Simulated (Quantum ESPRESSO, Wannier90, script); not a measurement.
# MnNi3: a test of exchange couplings that could not be completed, part 2 of 2

Aim: exchange couplings of MnNi3 from a Wannier model, and a test of them on the energies of other orders.

Quantum ESPRESSO, Wannier90 and TB2J; PBE, plane waves, collinear spins.

So far. Step 2 (Collinear state): The run ends ferromagnetic, in the typed pattern.

## 8. Order ferro ++++

Level of this step: PBE plane-wave DFT, collinear spins, PseudoDojo norm-conserving scalar-relativistic potentials (Quantum ESPRESSO).

The input, order.in:

```
&control
  calculation = 'scf', prefix = 'w', outdir = './tmp', pseudo_dir = './pseudo'
/
&system
  ibrav = 0, nat = 4, ntyp = 2
  ecutwfc = 74
  occupations = 'smearing', smearing = 'fd', degauss = 0.003675
  nspin = 2
  starting_magnetization(1) = 0.350
  starting_magnetization(2) = 0.083
/
&electrons
  conv_thr = 1e-07, mixing_beta = 0.25, mixing_mode = 'local-TF', electron_maxstep = 100
/
CELL_PARAMETERS angstrom
 3.59300000 0.00000000 0.00000000
 0.00000000 3.59300000 0.00000000
 0.00000000 0.00000000 3.59300000
ATOMIC_SPECIES
 Mn 1.0 Mn.upf
 Ni 1.0 Ni.upf
ATOMIC_POSITIONS crystal
 Mn 0.00000000 0.00000000 0.00000000
 Ni 0.00000000 0.50000000 0.50000000
 Ni 0.50000000 0.00000000 0.50000000
 Ni 0.50000000 0.50000000 0.00000000
K_POINTS automatic
 8 8 8 0 0 0
```

Command:

```bash
$ OMP_NUM_THREADS=1 mpirun -n 4 pw.x -nk 4 -in order.in > order.out
```

The log of the run:

```text
[excerpt: banner, timings and solver notes left out]
[banner, memory and clock lines left out]
     bravais-lattice index     =            0
     lattice parameter (alat)  =       6.7898  a.u.
     unit-cell volume          =     313.0172 (a.u.)^3
     number of atoms/cell      =            4
     number of atomic types    =            2
     number of electrons       =        69.00
[...]
xc contribution           =    -165.15184985 Ry
     ewald contribution        =    -805.96823655 Ry
     total magnetization       =     5.10 Bohr mag/cell
     absolute magnetization    =     5.57 Bohr mag/cell
     convergence has been achieved in  10 iterations
     XML data file, charge density, pseudopotentials, collected wavefunctions
                                        0.00s GPU  (     557 calls)
                                        0.00s GPU  (     557 calls)
[key lines of the parts left out:]
!    total energy              =   -1224.52088253 Ry
the Fermi energy is    17.5419 ev
```

The job ended after 31 s (4 MPI ranks of Arm Neoverse V2, shared host).

The run ends ferromagnetic, with a largest moment of 3.32 μB and -0.006 eV an atom from the first run.

## 9. Order antiferro q=(0,1/2,1/2) +−+−+−+−

The input, order.in:

```
&control
  calculation = 'scf', prefix = 'w', outdir = './tmp', pseudo_dir = './pseudo'
/
&system
  ibrav = 0, nat = 8, ntyp = 4
  ecutwfc = 74
  occupations = 'smearing', smearing = 'fd', degauss = 0.003675
  nspin = 2
  starting_magnetization(1) = 0.350
  starting_magnetization(2) = -0.350
  starting_magnetization(3) = 0.083
  starting_magnetization(4) = -0.083
/
&electrons
  conv_thr = 1e-07, mixing_beta = 0.25, mixing_mode = 'local-TF', electron_maxstep = 100
/
CELL_PARAMETERS angstrom
 3.59300000 0.00000000 0.00000000
 0.00000000 7.18600000 0.00000000
 0.00000000 3.59300000 3.59300000
ATOMIC_SPECIES
 Mn1 1.0 Mn.upf
 Mn2 1.0 Mn.upf
 Ni1 1.0 Ni.upf
 Ni2 1.0 Ni.upf
ATOMIC_POSITIONS crystal
 Mn1 0.00000000 0.00000000 0.00000000
 Mn2 0.00000000 0.50000000 0.00000000
 Ni1 0.00000000 0.00000000 0.50000000
 Ni2 0.00000000 0.50000000 0.50000000
 Ni1 0.50000000 0.75000000 0.50000000
 Ni2 0.50000000 0.25000000 0.50000000
 Ni1 0.50000000 0.25000000 0.00000000
 Ni2 0.50000000 0.75000000 0.00000000
K_POINTS automatic
 8 8 8 0 0 0
```

The log of the run:

```text
[excerpt: banner, timings and solver notes left out]
[banner, memory and clock lines left out]
     bravais-lattice index     =            0
     lattice parameter (alat)  =       6.7898  a.u.
     unit-cell volume          =     626.0345 (a.u.)^3
     number of atoms/cell      =            8
     number of atomic types    =            4
     number of electrons       =       138.00
[...]
xc contribution           =    -330.25200185 Ry
     ewald contribution        =   -1611.93647309 Ry
     total magnetization       =     0.00 Bohr mag/cell
     absolute magnetization    =     7.59 Bohr mag/cell
     convergence has been achieved in  17 iterations
     XML data file, charge density, pseudopotentials, collected wavefunctions
                                        0.00s GPU  (    3542 calls)
                                        0.00s GPU  (    3542 calls)
[key lines of the parts left out:]
!    total energy              =   -2449.01038679 Ry
the Fermi energy is    17.5303 ev
```

Run time: 18 min. Hardware: 4 MPI ranks.

The run ends antiferromagnetic, with a largest moment of 3.31 μB and 0.048 eV an atom from the first run.

## 10. Order antiferro q=(0,0,1/2) +−+−−+−+

This run holds the same structure in another cell (b 7.186 → 3.593 Å, c 5.081 → 7.186 Å, α 45.0 → 90.0°).

The input, order.in:

```
&control
  calculation = 'scf', prefix = 'w', outdir = './tmp', pseudo_dir = './pseudo'
/
&system
  ibrav = 0, nat = 8, ntyp = 4
  ecutwfc = 74
  occupations = 'smearing', smearing = 'fd', degauss = 0.003675
  nspin = 2
  starting_magnetization(1) = 0.350
  starting_magnetization(2) = -0.350
  starting_magnetization(3) = 0.083
  starting_magnetization(4) = -0.083
/
&electrons
  conv_thr = 1e-07, mixing_beta = 0.25, mixing_mode = 'local-TF', electron_maxstep = 100
/
CELL_PARAMETERS angstrom
 3.59300000 0.00000000 0.00000000
 0.00000000 3.59300000 0.00000000
 0.00000000 0.00000000 7.18600000
ATOMIC_SPECIES
 Mn1 1.0 Mn.upf
 Mn2 1.0 Mn.upf
 Ni1 1.0 Ni.upf
 Ni2 1.0 Ni.upf
ATOMIC_POSITIONS crystal
 Mn1 0.00000000 0.00000000 0.00000000
 Mn2 0.00000000 0.00000000 0.50000000
 Ni1 0.00000000 0.50000000 0.25000000
 Ni2 0.00000000 0.50000000 0.75000000
 Ni2 0.50000000 0.00000000 0.25000000
 Ni1 0.50000000 0.00000000 0.75000000
 Ni2 0.50000000 0.50000000 0.00000000
 Ni1 0.50000000 0.50000000 0.50000000
K_POINTS automatic
 8 8 4 0 0 0
```

The log of the run:

```text
[excerpt: banner, timings and solver notes left out]
[banner, memory and clock lines left out]
     bravais-lattice index     =            0
     lattice parameter (alat)  =       6.7898  a.u.
     unit-cell volume          =     626.0345 (a.u.)^3
     number of atoms/cell      =            8
     number of atomic types    =            4
     number of electrons       =       138.00
[...]
xc contribution           =    -330.24928405 Ry
     ewald contribution        =   -1611.93647309 Ry
     total magnetization       =     0.00 Bohr mag/cell
     absolute magnetization    =     7.86 Bohr mag/cell
     convergence has been achieved in  17 iterations
     XML data file, charge density, pseudopotentials, collected wavefunctions
                                        0.00s GPU  (    1273 calls)
                                        0.00s GPU  (    1273 calls)
[key lines of the parts left out:]
!    total energy              =   -2449.01205419 Ry
the Fermi energy is    17.5488 ev
```

Run time: 5.1 min. Hardware: 4 MPI ranks; 21 min of CPU time.

The run ends antiferromagnetic, with a largest moment of 3.31 μB and 0.045 eV an atom from the first run.

## 11. Results

- test of the couplings: not completed

In words: No other order kept its typed signs at an energy within 1 eV a magnetic atom, so there is no difference of energies to predict.

[Logs and program files are shortened in this print: banners, set-up blocks, solver, clock and traceback lines can be left out without a mark of their own.]

[Logs are printed without paths, hosts, clocks, repeated set-up lines and the standing remarks that a program may print on its own settings, such as how far it seeks lower states.]

[Hosts, paths, dates, database ids (printed as entryN), source tags and the programs' standing remarks are cut or masked in the printed files.]

[Where a cell is said to come from a database of computed structures, the database is the Materials Project.]

[Lattice constants of own cells that a recipe calls measured were typed without a cited source.]

[This study's Quantum ESPRESSO runs used version 7.5.]
